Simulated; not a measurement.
# Bands by layer and vacuum level of the (110) face of bcc Cs (4-atom slab), part 2 of 3

How far below the vacuum do the levels of the (110) face of bcc Cs (4-atom slab) lie, and where along the normal do they sit?

DFT, r2SCAN, plane-wave PAW, default files, scalar-relativistic.

So far. Step 2 (The crystal that the slab is cut from): At the Fermi level the DOS is 1.24 states/eV a cell.

### 4. Layer-resolved bands, DOS and potential

The main run: bands along the zone's path, each state's share in the top and middle regions, the DOS and the planar potential.

Contents of input.yaml:

```yaml
crystal:
  lattice:
    - [5.2541761248, 0.0, 0.0]
    - [-7.0055681663, 4.9536847565, 0.0]
    - [0.0, 0.0, 26.8700505244]
  atoms:
    - { symbol: Cs, position: [0.0, 0.0, 0.7455344485] }
    - { symbol: Cs, position: [0.0, 0.5, 0.579828969] }
    - { symbol: Cs, position: [0.0, 0.0, 0.420171031] }
    - { symbol: Cs, position: [0.0, 0.5, 0.2544655515] }
kpoints:
  mp_grid: { grid: [12, 12, 1] }
scf:
  occupations: { method: fermi_dirac, width: 0.05 }
  n_extra_bands: 8
hamiltonian:
  xc: r2scan
  pseudopotentials: { kind: paw }
output:
  forces: true
  write_potential: true
  volumetric_format: []
  efg: { contact_densities: true }
  dos:
    projected: true
    de: 0.05
    e_range: [-30, 12]
    method: { smearing: { sigma: 0.15, scheme: gaussian } }
  eigenstates:
    kpoints:
      - [0.5, 0.0, 0.0]
      - [0.45833333, 0.0, 0.0]
      - [0.41666667, 0.0, 0.0]
      - [0.375, 0.0, 0.0]
      - [0.33333333, 0.0, 0.0]
      - [0.29166667, 0.0, 0.0]
      # [... 32 more points ...]
      - [0.05, 0.05, 0.0]
      - [0.025, 0.025, 0.0]
    e_range: [-8.0, 4.0]
    unfold:
      supercell_matrix: [[1, 0, 0], [0, 1, 0], [0, 0, 1]]
      layers:
        axis: 3
        edges: [0.111648, 0.340342, 0.460086, 0.539914, 0.659658, 0.888352]
```

On the command line:

```
dft run input.yaml --threads 2 --pin off --max-ram 4096MiB --backend cpu --events-out ev --progress --plain --runs-dir out
```

The job ended after 1.9 min (2 threads of Arm Neoverse V2, shared host; peak memory 3.4 GiB; 3.7 min of CPU time).

This step gave:

- free energy: -22743.4637 eV
- energy at zero smearing: -22743.4442 eV
- smearing term TS: 0.03901 eV
- Fermi energy: 0.8934 eV
- share of occupied states in no projected shell: 0.0051 of the occupied states in the window
- DOS at the Fermi level: 4.733 states/eV/cell
- work function, upper face: 2.064 eV
- work function, lower face: 2.064 eV

A(k,E), total over k along the path and E. Zero: Fermi level.

Ten even steps from '0' (0.01 eV⁻¹) to '9' (7.85 eV⁻¹), each cell a mean:
```
347964322356665545677643223566
999533333335556444676433333355
544322111124553233454221111235
111222211223443333323222112234
000122111222112232101222112221
000012222220000000000122222210
000002222200000000000012222100
000000121000000000000001211000
000000000000000000000000000000
000000000000000000000000000000
000000000000000000000000000000
000000000000000000000000000000
000000000000000000000000000000
000000000000000000000000000000
000000000000000000000000000000
000000000000000000000000000000
000000000000000000000000000000
000000000000000000000000000000
000000000000000000000000000000
000000000000000000000000000000
000000000000000000000000000000
000000000000000000000000000000
```
Columns: k along the path (Å⁻¹) from 0 to 3.9 (not evenly spaced); rows upwards: E (eV) from -7.7 to 1.29.

A(k,E), top over k along the path and E. Zero: Fermi level.

Ten even steps from '_' (0.00 eV⁻¹) to '@' (1.80 eV⁻¹), each cell a mean:
```
++++##@@##==------==**%%@@%%##**++**%%@@%%##++--------++##%%
@@@@@@++==--======--==########++++++##%%##==----====----**##
++======--::......::--==**++==------==++++--::........::==**
......----::::..::::--========----==--..----::::....::::--==
______..----::::::----::....::----::..__..----::::::::----..
________..----------::____________________..------------..__
__________..------::________________________..--------..____
____________..::..____________________________..::....______
____________________________________________________________
____________________________________________________________
____________________________________________________________
____________________________________________________________
____________________________________________________________
____________________________________________________________
____________________________________________________________
____________________________________________________________
____________________________________________________________
____________________________________________________________
____________________________________________________________
____________________________________________________________
____________________________________________________________
____________________________________________________________
```
Columns: k along the path (Å⁻¹) from 0 to 3.9 (not evenly spaced); rows upwards: E (eV) from -7.7 to 1.29.

A(k,E), middle over k along the path and E. Zero: Fermi level.

Ten even steps from '_' (0.00 eV⁻¹) to '@' (1.13 eV⁻¹), each cell a mean:
```
::==%%%%++::......::==++======------==++**++--::....::--====
@@@@@@++::::......::::--======------++**++--::........::--==
++====--....______....--====--::::--==++==::..________..::==
......::::..______..::--++==--::::::--::--::..________..--==
______..::::......::::::....::::::::..__..::::........::::..
________....::::::..::________....________..::..::::..::..__
__________::......::________________________..::....::..____
____________..::..____________________________..::::..______
____________________________________________________________
____________________________________________________________
____________________________________________________________
____________________________________________________________
____________________________________________________________
____________________________________________________________
____________________________________________________________
____________________________________________________________
____________________________________________________________
____________________________________________________________
____________________________________________________________
____________________________________________________________
____________________________________________________________
____________________________________________________________
```
Columns: k along the path (Å⁻¹) from 0 to 3.9 (not evenly spaced); rows upwards: E (eV) from -7.7 to 1.29.

Peaks of A(k,E) at the labelled points: for each region the eleven nearest the zero at most, each over 6 % of that point's highest, and the highest may be left out; weight and spread sum the levels within three half widths or 0.3 eV, so near peaks share levels. Peaks of the spectral function:

| point | weight on | E (eV) | A (1/eV) | weight near the peak | rms spread of levels (eV) |
| --- | --- | --- | --- | --- | --- |
| (½,0) | total | 0.66 | 8.66 | 7 | 0.182 |
| (½,0) | top | 0.66 | 1.949 | 1.555 | 0.166 |
| (½,0) | middle | 0.68 | 1.238 | 1.015 | 0.198 |
| Γ | total | -1.64 | 2.271 | 2 | 0.156 |
| Γ | total | -1.4 | 2.408 | 3 | 0.325 |
| Γ | total | -0.9 | 2.172 | 3 | 0.439 |
| Γ | total | -0.3 | 2.021 | 2 | 0.297 |
| Γ | total | 0.86 | 2.664 | 3 | 0.294 |
| Γ | total | 1.3 | 2.478 | 4 | 0.432 |
| Γ | top | -1.38 | 0.754 | 0.846 | 0.302 |
| Γ | top | -0.9 | 0.669 | 0.881 | 0.412 |
| Γ | top | -0.3 | 0.446 | 0.519 | 0.289 |
| Γ | top | 0.86 | 0.812 | 0.837 | 0.275 |
| Γ | top | 1.3 | 0.6 | 1.003 | 0.453 |
| Γ | middle | -1.68 | 0.353 | 0.213 | 0.057 |
| Γ | middle | -0.9 | 0.31 | 0.221 | 0.253 |
| Γ | middle | -0.32 | 0.115 | 0.213 | 0.233 |
| Γ | middle | 0.62 | 0.213 | 0.138 | 0.128 |
| Γ | middle | 1.3 | 0.294 | 0.371 | 0.363 |
| (0,½) | total | 0.14 | 6.077 | 4 | 0.073 |
| (0,½) | total | 1.02 | 5.771 | 6 | 0.224 |
| (0,½) | top | 0.18 | 1.521 | 0.926 | 0.065 |
| (0,½) | top | 1.02 | 1.877 | 1.905 | 0.218 |
| (0,½) | middle | 0.06 | 0.93 | 0.56 | 0.024 |
| (0,½) | middle | 0.86 | 0.722 | 0.604 | 0.19 |
| (½,½) | total | 0.14 | 6.077 | 4 | 0.073 |
| (½,½) | total | 1.02 | 5.771 | 6 | 0.224 |
| (½,½) | top | 0.18 | 1.521 | 0.926 | 0.065 |
| (½,½) | top | 1.02 | 1.877 | 1.905 | 0.218 |
| (½,½) | middle | 0.06 | 0.93 | 0.56 | 0.024 |
| (½,½) | middle | 0.86 | 0.722 | 0.604 | 0.19 |
| (½,−½) | total | 0.14 | 6.077 | 4 | 0.073 |
| (½,−½) | total | 1.02 | 5.771 | 6 | 0.224 |
| (½,−½) | top | 0.18 | 1.521 | 0.926 | 0.065 |
| (½,−½) | top | 1.02 | 1.877 | 1.905 | 0.218 |
| (½,−½) | middle | 0.06 | 0.93 | 0.56 | 0.024 |
| (½,−½) | middle | 0.86 | 0.722 | 0.604 | 0.19 |

The DOS has structure finer than the step of the table below, so its rows give means over 1 eV, whole bins alone (the curve runs from -27.0 to 1.02 eV). Peaks (eV: height): total -24.9: 18.1, -11.4: 53.9; Cs 5p -11.4: 53.7; Cs 6s 0.1: 4.19; Cs 6p* 0.9: 11.6; Cs 5s -24.9: 18.1.

* holds the states left over by the projection beside any projected weight of its own. Table of DOS by E, zero at the Fermi level; means over each step; values in states/eV/cell:

```csv
E (eV),total,Cs 5p,Cs 6s,Cs 6p*,Cs 5s
-26,0,0,0,0,2.8e-5
-25,7.94,1.5e-4,0.0252,0,7.91
-24,0.0600,0,2.2e-4,0,0.0597
-23,0,0,0,0,0
-22,0,0,0,0,0
-21,0,0,0,0,0
-20,0,0,0,0,0
-19,0,0,0,0,0
-18,0,0,0,0,0
-17,0,0,0,0,0
-16,0,0,0,0,0
-15,0,0,0,0,0
-14,0,0,0,0,0
-13,0,0,0,0,0
-12,3.73,3.71,0.0123,2.0e-4,0
-11,20.3,20.2,0.0678,8.8e-4,0
-10,0,0,0,0,0
-9,0,0,0,0,0
-8,0,0,0,0,0
-7,0,0,0,0,0
-6,0,0,0,0,0
-5,0,0,0,0,0
-4,0,0,0,0,0
-3,0,0,0,0,0
-2,0.155,0,0.153,0.00174,0
-1,1.96,0,1.89,0.0640,0
0,4.53,0,3.66,0.868,0
```

Sums over each group's atoms; a table of it gives point samples, which can step over narrow peaks. Table of DOS of the group by E, zero at the Fermi level; 7 of 12 lines; values in states/eV:

```
E (eV)  layer 1: Cs 5p  other layers: Cs 5p  layer 2: Cs 5p  layer 3: Cs 5p  layer 2: Cs 6s  layer 3: Cs 6s  layer 1: Cs 6s
   -14               0                    0               0               0               0               0               0
   -12         0.00505              0.00505          3.7e-5          3.7e-5          4.1e-6          4.1e-6          6.6e-6
   -10               0                    0               0               0               0               0               0
    -8               0                    0               0               0               0               0               0
    -6               0                    0               0               0               0               0               0
    -4               0                    0               0               0               0               0               0
    -2               0                    0               0               0         0.00400         0.00400         0.00167
     0               0                    0               0               0            1.08            1.08           0.940
```

This run's widths, added to any smearing of the DOS itself: Gaussian 0.45 eV, Lorentzian 0.05 eV plus 0.08 an eV of depth. The intensity by binding energy, zero at the Fermi level; values in % of the maximum within 13 eV:

| binding energy (eV) | 21.2 eV | 60 eV | 1486.7 eV | 2984.3 eV | 9251.7 eV |
| --- | --- | --- | --- | --- | --- |
| 0 | 0.506 | 1.29 | 1.22 | 1.33 | 1.95 |
| 2 | 0.320 | 0.409 | 0.425 | 0.438 | 0.509 |
| 4 | 0.499 | 0.539 | 0.561 | 0.567 | 0.601 |
| 6 | 0.965 | 0.989 | 1.02 | 1.03 | 1.07 |
| 8 | 2.59 | 2.46 | 2.53 | 2.54 | 2.59 |
| 10 | 19.0 | 14.3 | 15.1 | 15.1 | 15.2 |
| 12 | - | 48.4 | 45.6 | 45.5 | 45.5 |
| 14 | - | 4.02 | 3.99 | 4.00 | 4.11 |
| 16 | - | 1.44 | 1.52 | 1.55 | 1.72 |
| 18 | - | 0.895 | 1.06 | 1.11 | 1.40 |
| 20 | - | 0.900 | 1.23 | 1.33 | 1.90 |
| 22 | - | 1.66 | 2.58 | 2.84 | 4.37 |
| 24 | - | 7.42 | 12.2 | 13.6 | 21.5 |
| 26 | - | 6.33 | 9.79 | 10.9 | 17.1 |

Maxima picked by a test of local sharpness, so broad peaks and shoulders can be missing; peaks within 0.45 eV of a curve's cut are left out. Valence peaks, by row:

| photon energy (eV) | binding energy (eV) | height (% of the maximum within 13 eV) | main shell | its share (%) |
| --- | --- | --- | --- | --- |
| 60 | 24.9 | 12.33 | Cs 5s | 98.75 |
| 60 | 11.35 | 100 | Cs 5p | 99.9 |
| 1487 | 24.9 | 19.76 | Cs 5s | 99.23 |
| 1487 | 11.3 | 100 | Cs 5p | 99.86 |
| 2984 | 24.9 | 21.98 | Cs 5s | 99.3 |
| 2984 | 11.3 | 100 | Cs 5p | 99.85 |
| 9252 | 24.9 | 34.73 | Cs 5s | 99.55 |
| 9252 | 11.3 | 100 | Cs 5p | 99.76 |

From the Fermi level. Table of planar mean, electrostatic potential by z:

```csv
z (Å),"planar mean, electrostatic potential (eV)"
0,2.06
1,2.06
2,2.05
3,2.01
4,1.84
5,1.23
6,-1.76
7,-3.93
8,0.292
9,1.80
10,0.701
11,-3.68
12,-2.19
13,1.44
14,1.28
15,-2.81
16,-3.38
17,1.02
18,1.77
19,-0.318
20,-4.03
21,-1.01
22,1.36
23,1.87
24,2.02
25,2.06
26,2.06
```

Recipe: projected DOS times atomic cross section and asymmetry factor (unpolarised light, 54.7° from the beam), occupied states only, Fermi edge at 300 K, a Lorentzian width of 0.05 eV growing by 0.08 eV per eV of binding energy, and a resolution of 0.45 eV. Each atom is damped by exp[−depth/(λ cos θ)], θ = 0° from the normal, λ from the universal curve. Curves are cut 10 eV under the photon energy, above any shell that the free atom's threshold puts out of reach, or at the lower edge of the window: 11.2 eV at 21.2 eV, 27 eV at 60 eV, 27 eV at 1486.7 eV, 27 eV at 2984.3 eV and 27 eV at 9251.7 eV. A star in tables and legends marks shells that hold the states left over by the projection (0.5 % of the filled ones), a stand-in for orbitals that the files don't project on. Matrix elements of the solid and inelastic losses aren't modelled, nor non-dipole terms, which matter above 3 keV.

Share of each shell in the spectrum's area (%), by photon energy:

```
shell  21.2 eV  60 eV  1486.7 eV  2984.3 eV  9251.7 eV
Cs 5s      0.0   17.6       25.5       27.6       37.5
Cs 5p     99.7   81.4       73.6       71.5       61.3
```

Regions along c: top from 17.7 to 23.9 Å, middle from 12.4 to 14.5 Å. The middle region lies between layers and holds no atom.

States with weight above 0.08 nearest the zero at (½,0) of the zone, within the window kept, -1.7 to 1.3 eV (levels that the program groups as degenerate share a row):

```
E (eV)  weight, total  weight, top  weight, middle
  0.20           1.00         0.16            0.18
  0.46           1.00         0.39            0.01
  0.63           1.00         0.14            0.34
  0.66           1.00         0.34            0.07
  0.67           1.00         0.11            0.13
  0.70           1.00         0.27            0.01
  0.79           1.00         0.14            0.28
```

States with weight above 0.08 nearest the zero at Γ of the zone, within the window kept, -1.7 to 1.3 eV (levels that the program groups as degenerate share a row):

| E (eV) | weight, total | weight, top | weight, middle |
| --- | --- | --- | --- |
| -1.69 | 1.00 | 0.16 | 0.21 |
| -1.38 | 1.00 | 0.36 | 0.01 |
| -0.90 | 1.00 | 0.32 | 0.17 |
| -0.30 | 1.00 | 0.20 | 0.04 |
| 0.59 | 1.00 | 0.29 | 0.10 |
| 0.88 | 1.00 | 0.33 | 0.04 |
| 1.31 | 1.00 | 0.21 | 0.15 |

States with weight above 0.08 nearest the zero at (0,½) of the zone, within the window kept, -1.7 to 1.3 eV (levels that the program groups as degenerate share a row):

```csv
E (eV),"weight, total","weight, top","weight, middle"
0.05,2.00,0.25,0.55
0.20,2.00,0.68,0.01
0.82,2.00,0.67,0.32
1.06,2.00,0.68,0.20
```

States with weight above 0.08 nearest the zero at (½,½) of the zone, within the window kept, -1.7 to 1.3 eV (levels that the program groups as degenerate share a row):

| E (eV) | weight, total | weight, top | weight, middle |
| --- | --- | --- | --- |
| 0.05 | 2.00 | 0.25 | 0.55 |
| 0.20 | 2.00 | 0.68 | 0.01 |
| 0.82 | 2.00 | 0.67 | 0.32 |
| 1.06 | 2.00 | 0.68 | 0.20 |

The largest force component on a free atom is 0.002 eV/Å, so the atoms are at rest for these settings too. At the Fermi level the DOS is 4.73 states/eV a cell.

### 5. With spin–orbit coupling

This step: DFT, r2SCAN, plane-wave PAW, default files, with spin-orbit coupling.

Spin–orbit coupling splits and shifts levels of heavy atoms, so the bands are solved again with spinors.

Contents of input.yaml:

```yaml
crystal:
  lattice:
    - [5.2541761248, 0.0, 0.0]
    - [-7.0055681663, 4.9536847565, 0.0]
    - [0.0, 0.0, 26.8700505244]
  atoms:
    - { symbol: Cs, position: [0.0, 0.0, 0.7455344485] }
    - { symbol: Cs, position: [0.0, 0.5, 0.579828969] }
    - { symbol: Cs, position: [0.0, 0.0, 0.420171031] }
    - { symbol: Cs, position: [0.0, 0.5, 0.2544655515] }
kpoints:
  mp_grid: { grid: [12, 12, 1] }
  band_path:
    path:
      - [[0.5, 0.0, 0.0], [0.0, 0.0, 0.0], [0.0, 0.5, 0.0]]
      - [[0.5, 0.5, 0.0], [0.0, 0.0, 0.0], [0.5, -0.5, 0.0]]
    npoints: 15
scf:
  occupations: { method: fermi_dirac, width: 0.05 }
  n_extra_bands: 16
hamiltonian:
  xc: r2scan
  pseudopotentials: { kind: paw_fr }
output:
  forces: true
  write_potential: true
  volumetric_format: []
  fatbands: true
magnetization:
  noncollinear: true
  spin_orbit: true
```

Run time: 0.47 s. Hardware: 2 threads; peak memory 0.3 GiB.

The run ended with an error.

The program's message: “Error: memory limit exceeded: the `energy derivatives` phase needs 4.04 GiB against the run's memory maximum of 4.00 GiB; largest carriers: wavefunctions 1.18 GiB, converged xc re-evaluation 0.78 GiB, …”

(Continued in part 3 of 3.)

[Logs are printed without paths, hosts, clocks, repeated set-up lines and the standing remarks that a program may print on its own settings, such as how far it seeks lower states.]

[Hosts, paths, dates, database ids (printed as entryN), source tags and the programs' standing remarks are cut or masked in the printed files.]

[Maps of the electrostatic potential energy from the program leave out the sawtooth potential of an applied field or a dipole correction, so their vacuum need not be flat; work functions include it.]
